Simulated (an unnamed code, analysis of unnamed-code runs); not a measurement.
# V_Br (site 2) (+1) in a 60-atom cell of Li6MgBr8 (Fm-3m), part 2 of 2

One charge state (+1) of a vacancy in Li6MgBr8 (Fm-3m), run in a cell of 60 host atoms with 1 Br taken out.

unnamed code; plane-wave PAW DFT, PBEsol; relaxation and single points of a defect supercell at fixed charge in a uniform background.

So far: The starting structure; Geometry, PBEsol.

### Step 3. Single point

Level of this step: plane-wave PAW DFT, PBEsol; single point of a charged defect supercell on the structure relaxed with PBEsol (unnamed code).

This run also reports how far each state near the gap is spread.

File qp1.point/input.yaml:

```yaml
crystal:
  checkpoint: "../qp1.relax_smeared.run"
  host: checkpoint
total_charge: 1
basis:
  ecutwfc: 420
  xc_grid: 2
hamiltonian:
  xc: pbesol
kpoints:
  mp_grid: { grid: [1, 1, 1] }
scf:
  occupations: { method: fermi_dirac, width: 0.01 }
  max_iter: 100
output:
  forces: true
  eigenvalues: true
  charged_corrections:
    epsilon: 3.52
    static_epsilon: 11.03
    defect_position: [0.25, 0.25, 0.75]
  eigenstates: { localisation: true }
  populations: true
  band_densities: [{ bands: [v1, v1] }, { bands: [c1, c1] }]
  write_density: true
  write_potential: true
  volumetric_format: npy
checkpoint:
  read: "../qp1.relax_smeared.run"
  write: "../qp1.point.run"
  compress: false
  write_wavefunctions: false
  write_every: 100000
```

Command:

```sh
dft run input.yaml --threads 4 --pin off --max-ram 7536MiB --backend cpu --events-out ev --progress --plain --runs-dir out
```

Numbers of over 12 decimals in the logs are rounded to 6 here.

What it wrote:

```text
[...]
crystal.checkpoint: the structure is that of <dir>, a `relax` run, at its step 4: its result, under pbesol at a charge of 1 e; 59 atoms read, 0 with a starting moment; crystal.structure_sha256 for this input is
[...]
Crystal: 59 atoms, lattice volume = 1276.281 Å³
Basis set: ecut = 420 eV, 24885 PW (Γ), exchange–correlation on 150×150×150 points (8 copies of the dense FFT grid, shifted against one another)
Bands: 223, of which v1, the nominal top of the filled ones, is band 164 counted from 1 (163 counted from 0)
Symmetry: 1 space group operations
[...]
k-points: 1
[...]
SCF iter   1: F=—  HF=-97445.336889 eV  |F-HF|=—  |Δ(HF+E_count)|=         —  Δρ=1.87e-6  dr2=7.22e-8  ethr=6.96e-11  ⟨swp⟩=5.0  Hψ=536  notcnv=0
[...]
SCF iter   2: F=-97445.336889 eV  HF=-97445.336889 eV  |F-HF|=1.82e-8  |Δ(HF+E_count)|=   1.50e-8  Δρ=1.02e-6  dr2=1.93e-8  ethr=2.20e-11  ⟨swp⟩=8.0  Hψ=1172  notcnv=0
SCF 1 converged in 2 iterations: F = -97445.336889 eV  dr2 = 1.93e-8
[...]
SCF converged after 2 iterations
Free energy (F): -97445.336889 eV
[...]
Internal energy: -97445.336889 eV  (E = F + TS)
E sigma→0 (E₀):  -97445.336889 eV
Fermi energy:    4.390703 eV
[...]
--- Forces (eV/Å), atoms counted from 1 ---
  atom   1  Li     0.00004378    -0.00007419     0.00077583
  atom   2  Li    -0.00016056     0.00007505     0.00014434
  [... 4 atoms left out ...]
  atom   7  Li     0.00020905    -0.00018307    -0.00040184
  [... 1 atom left out ...]
  atom   9  Li     0.00031173    -0.00096797    -0.00084368
  [... 3 atoms left out ...]
  atom  13  Li     0.00045576    -0.00045418     0.00034393
  [... 3 atoms left out ...]
  atom  17  Li    -0.00071505     0.00052150    -0.00017753
  [... 3 atoms left out ...]
  atom  21  Li     0.00011391     0.00101339     0.00046313
  [... 14 atoms left out ...]
  atom  36  Br     0.00069552     0.00049807    -0.00095239
  [... 4 atoms left out ...]
  atom  41  Br    -0.00000104     0.00019045    -0.00040844
  [... 3 atoms left out ...]
  atom  45  Br     0.00057681    -0.00107924     0.00018270
  [... 7 atoms left out ...]
  atom  53  Br     0.00077332    -0.00093319     0.00024690
  [... 6 atoms left out ...]
  max |Σ_I F_I| component: 5.95e-5 eV/Å
--- Charged-cell corrections in eV (Makov–Payne, q = +1.000 e, ε = 3.520 of the electrons, 11.030 with the ions) ---
[...]
E_corr1          = +0.535018  (monopole, q²α_M/2εL)
  F Makov-Payne    = n/a  (the rows are of the electrons' constant alone; dft place-levels tells what screens the charge)
[...]
--- Band table (eV) ---
[...]
--- Löwdin populations: 59 sites ---
  site symbol       q [e]
     0     Li      2.3997
     1     Li      2.3882
  [... 4 atoms left out ...]
     6     Li      2.3882
  [... 1 atom left out ...]
     8     Li      2.3882
  [... 3 atoms left out ...]
    12     Li      2.3882
  [... 3 atoms left out ...]
    16     Li      2.3882
  [... 3 atoms left out ...]
    20     Li      2.3882
  [... 14 atoms left out ...]
    35     Br      7.5500
  [... 4 atoms left out ...]
    40     Br      7.5500
  [... 3 atoms left out ...]
    44     Br      7.5500
  [... 7 atoms left out ...]
    52     Br      7.5500
  [... 6 atoms left out ...]
  spilling = 0.006748 (of n_electrons = 328.000000)
--- Band densities, each state counted as filled ---
  window                                       electrons  max residual (eV)  cut levels
  bands: [v1, v1]                               2.000000             3.2e-9           1
  bands: [c1, c1]                               2.000000             1.8e-4           0
```

The job ended after 6 s (4 threads of Intel Xeon Platinum 8259CL at 2.50GHz (Skylake/Cascade Lake), shared host; peak memory 1.2 GiB).

States next to the filling edge at the first k-point, on the run's own zero (eigenstates.tsv). The participation number counts the atoms that a state is spread over, of 59; bands count from 0.

```csv
spin,band,energy (eV),occupation,participation,largest share on,share
both,158,1.970,2.00,21.8,Br57,0.09
both,159,1.970,2.00,17.4,Br50,0.08
both,160,1.970,2.00,22.4,Br39,0.08
both,161,2.187,2.00,35.6,Br35,0.04
both,162,2.187,2.00,35.7,Br59,0.04
both,163,2.187,2.00,35.7,Br47,0.04
both,164,6.584,0.00,29.0,Li2,0.07
both,165,7.170,0.00,33.9,Mg25,0.06
both,166,7.771,0.00,51.0,Br32,0.03
both,167,7.915,0.00,57.1,Li21,0.02
both,168,7.916,0.00,54.1,Li9,0.03
```

Under PBEsol at the zone centre alone, the highest filled state is spread over 36 of 59 atoms, and the lowest empty one, 4.40 eV above it, is spread over 29 of 59 atoms.

Valence electrons by atom (Löwdin), nearest atoms first, with the excess over far atoms of the same element, which can also hold differences between inequivalent host sites (the log counts sites from 0):

| atom | distance from the centre (Å) | electrons | excess |
| --- | --- | --- | --- |
| Li2 | 2.93 | 2.388 | -0.012 |
| Li9 | 2.94 | 2.388 | -0.012 |
| Li17 | 2.94 | 2.388 | -0.012 |
| Li21 | 2.95 | 2.388 | -0.012 |
| Li7 | 2.95 | 2.388 | -0.012 |
| Li13 | 2.96 | 2.388 | -0.012 |
| Br41 | 3.74 | 7.550 | 0.004 |
| Br53 | 3.74 | 7.550 | 0.004 |

Smooth density of the highest filled band in the ac plane at fractional y = 0.250, through the centre, with atoms of Li and Br within 0.45 Å of it.

Values in units of 1e-3 Å⁻³, 13 rows by 16 columns, each cell a mean:
```
4.4 3.6 0.7 0.1 0.0 0.4 2.5 4.4 7.4 4.3 0.5 0.1 0.2 0.2 2.5 8.0
2.1 0.8 0.2 0.0 0.0 0.1 0.5 1.7 2.4 0.8 0.3 1.7 2.1 0.6 0.4 2.0
0.2 0.1 0.0 0.0 0.0 0.0 0.1 0.2 0.2 0.3 2.6 7.3 7.2 4.4 0.5 0.2
0.1 0.0 0.0 0.0 0.0 0.0 0.0 0.1 0.1 0.4 3.4 7.4 6.0 5.5 0.8 0.1
1.2 0.4 0.1 0.0 0.0 0.1 0.3 0.9 1.2 0.4 0.6 3.1 3.8 1.2 0.2 1.0
5.2 2.6 0.5 0.1 0.0 0.3 1.7 4.4 7.4 3.4 0.4 0.2 0.3 0.2 1.9 7.1
3.9 6.1 1.1 0.2 0.1 0.6 4.0 6.3 4.0 4.0 0.6 0.1 0.1 0.3 2.5 5.4
4.9 2.5 0.3 0.4 0.5 0.2 1.4 4.7 3.4 0.8 0.1 0.3 0.4 0.1 0.5 2.4
0.4 0.2 1.1 4.6 5.5 2.0 0.3 0.3 0.3 0.1 0.8 3.3 3.8 1.5 0.2 0.2
0.1 0.5 4.0 7.3 4.9 6.2 1.0 0.1 0.1 0.4 2.7 4.7 2.9 4.2 0.7 0.1
0.2 0.2 2.0 6.4 7.0 3.3 0.4 0.2 0.2 0.2 1.4 4.5 4.8 2.4 0.3 0.1
2.8 1.3 0.2 0.8 1.1 0.3 0.7 2.6 2.0 0.4 0.1 0.7 0.8 0.3 0.2 1.4
5.9 6.0 1.0 0.1 0.1 0.5 3.8 7.6 4.0 3.0 0.5 0.1 0.1 0.2 1.9 4.5
```
Columns run along a (10.8 Å), rows up along c (10.8 Å). Atoms in or near the plane, at fractional coordinates: Li at (0.00, 0.25), Li at (0.52, 0.75), Li at (0.98, 0.75), Li at (0.50, 0.25), Li at (0.25, 0.02), Li at (0.75, 0.50), Li at (0.25, 0.48), Li at (0.75, 0.00), Br at (0.25, 0.25), Br at (0.75, 0.75), Br at (0.75, 0.25), Br at (0.01, 0.99), Br at (0.50, 0.51), Br at (0.01, 0.51) and more.

Smooth density of the lowest empty band in the ac plane at fractional y = 0.250, through the centre, with atoms of Li and Br within 0.45 Å of it.

Values in units of 1e-2 Å⁻³, 13 rows by 16 columns, each cell a mean:
```
0.6 0.2 0.5 1.1 1.2 0.7 0.2 0.6 0.4 0.1 0.1 0.0 0.1 0.1 0.0 0.3
0.1 0.6 1.4 1.9 2.0 1.6 0.9 0.2 0.1 0.0 0.0 0.0 0.0 0.0 0.0 0.0
0.6 1.5 2.0 2.2 2.3 2.1 1.7 0.9 0.2 0.0 0.0 0.0 0.0 0.0 0.0 0.1
0.6 1.7 2.1 2.3 2.3 2.2 1.9 1.0 0.3 0.1 0.0 0.0 0.0 0.0 0.0 0.3
0.2 0.9 1.6 2.1 2.1 1.8 1.1 0.4 0.0 0.0 0.0 0.0 0.0 0.0 0.0 0.0
0.5 0.2 0.7 1.4 1.5 1.0 0.3 0.4 0.4 0.0 0.0 0.0 0.0 0.0 0.0 0.3
0.3 0.4 0.1 0.3 0.4 0.1 0.2 0.5 0.1 0.1 0.2 0.1 0.2 0.2 0.1 0.1
0.1 0.0 0.0 0.1 0.1 0.0 0.0 0.1 0.1 0.4 0.3 0.2 0.2 0.3 0.4 0.2
0.1 0.0 0.0 0.0 0.0 0.0 0.0 0.1 0.2 0.3 0.2 0.1 0.1 0.1 0.3 0.3
0.2 0.0 0.0 0.0 0.0 0.0 0.0 0.1 0.2 0.2 0.1 0.4 0.3 0.1 0.2 0.1
0.1 0.0 0.0 0.0 0.0 0.0 0.0 0.1 0.2 0.3 0.1 0.2 0.2 0.1 0.2 0.2
0.1 0.0 0.0 0.0 0.0 0.0 0.0 0.0 0.2 0.4 0.3 0.2 0.2 0.3 0.4 0.3
0.2 0.3 0.0 0.2 0.3 0.0 0.1 0.4 0.1 0.2 0.3 0.2 0.2 0.2 0.2 0.1
```
Columns run along a (10.8 Å), rows up along c (10.8 Å). Atoms in or near the plane, at fractional coordinates: Li at (0.00, 0.25), Li at (0.52, 0.75), Li at (0.98, 0.75), Li at (0.50, 0.25), Li at (0.25, 0.02), Li at (0.75, 0.50), Li at (0.25, 0.48), Li at (0.75, 0.00), Br at (0.25, 0.25), Br at (0.75, 0.75), Br at (0.75, 0.25), Br at (0.01, 0.99), Br at (0.50, 0.51), Br at (0.01, 0.51) and more.

Valence density in the ac plane at fractional y = 0.250, through the centre, with atoms of Li and Br within 0.45 Å of it. It is the smooth field of the valence electrons, not physical close to the nuclei.

Ten steps, logarithmic in the rise over the least value, from '_' (0.0 e/Å³) to '@' (6.2 e/Å³), each cell a mean:
```
==****==::..::++==....--++**++++**++--::..++%%##::..::==**++
**++==--..__________..::==++****++==::......::......::--++**
==----....____________..::--====--::......::::::::....::--==
::....__________________....::::......::--======--::......::
==..________________________::++++::::--++******++==::..--++
%%--________________________**@@@@++::==++**==++**++--::##@@
##::________________________==%%%%==::--++**++++**++--::**%%
....______________________....::::....::==++**++++--::....::
::::....________________..::::::::......::--------::....::::
++==--::..____________..--==++++==--::................::--==
****++--::........__..::==********++--....::====....::==++**
--++**==::..++%%##--..--++**====**++--::..**@@%%--..::==**++
++**++==::..**@@@@==..--++**++++**++--....++%%%%--..::==++**
++++==--....--**++::..::--++++++++==::......--::......--==++
----::......::::::::....::::------::......::::::::......::--
........::--==++====::................::--======--::........
++::....--++******++==::....--++--....--++******++==::....==
@@**..::==++**==++**++--..--%%@@##::::==++**==++**++--..==@@
%%++..::--++**++++**==--..::##%%**..::--++**++++**==--..--##
::......::==++**++++--::....::::......::==++**++++--::....::
::::......::--==----::......::::::......::--------::......::
====--::....::::::......::--======::..................::--==
****++--::..++%%##--..::==++****++==::....--++++....::--++**
==++**==::..**@@@@==::--++**++==**++--::..**@@@@--..::==**++
```
Columns run along a (10.8 Å), rows up along c (10.8 Å). Atoms in or near the plane, at fractional coordinates: Li at (0.00, 0.25), Li at (0.52, 0.75), Li at (0.98, 0.75), Li at (0.50, 0.25), Li at (0.25, 0.02), Li at (0.75, 0.50), Li at (0.25, 0.48), Li at (0.75, 0.00), Br at (0.25, 0.25), Br at (0.75, 0.75), Br at (0.75, 0.25), Br at (0.01, 0.99), Br at (0.50, 0.51), Br at (0.01, 0.51) and more.

From the caveats of place-levels on the PBEsol run of this state at the zone centre alone, each cut to its opening words:

- charge +1: its only k-point is the zone centre, where a defect's energies can be off by tenths of an eV or more

### Step 4. Results

| Property | Result |
| --- | --- |
| charge | +1 |
| total moment | none, the run has no spin polarisation |
| energy gained in the first finished relaxation of this state as set up | 1.14 eV, from the randomly displaced start |
| largest displacement from the ideal sites | 0.24 Å |
| atoms nearest to the centre | Li 2.93, Li 2.94, Li 2.94, Li 2.95, Li 2.95, Li 2.96 Å |
| correction by place-levels, image charge and alignment (PBEsol) | -0.06 eV |
| highest filled state at the first k-point | spread over 36 of 59 atoms |
| lowest empty state at the first k-point | 4.40 eV above it, spread over 29 of 59 atoms |

**Reading.** At charge +1 the cell relaxes by 1.14 eV from its start (a figure that depends in part on that start) in its first finished relaxation; after the last one (PBEsol) atoms stand up to 0.24 Å from the ideal sites; at the first k-point the highest filled state is spread over 36 of 59 atoms and the lowest empty one lies 4.40 eV above it. place-levels (PBEsol) holds charge +1 at 0 μB, and puts (+1/0) at 3.72 eV above the valence top, with a gap of 4.69 eV. The energy fell by 1.136 eV from the randomly displaced start; against the sites as typed, Li17 ends farthest off, by 0.24 Å, once the mean shift is taken out. Against a neutral run at the same places, place-levels reads the difference in charge as narrow (1.82 Å where it is widest against the cell, wide from 1.88 Å); the carrier so read can be that of either run. Keep in mind: sampling at the zone centre alone can move energies of charged and open-shell states by tenths of an eV or more in cells of this size; PBEsol makes the gap too small and tends to spread out bound carriers.

[Logs are printed without paths, hosts, clocks, repeated set-up lines and the standing remarks that a program may print on its own settings, such as how far it seeks lower states.]

[Hosts, paths, dates, database ids (printed as entryN), source tags and the programs' standing remarks are cut or masked in the printed files.]

[A defect's name tells the site on which it was built; relaxed atoms can leave that site.]

[For some hosts the program warned that the k-mesh of the response run may be too coarse for force constants and the static dielectric constant; such warnings are not shown here.]
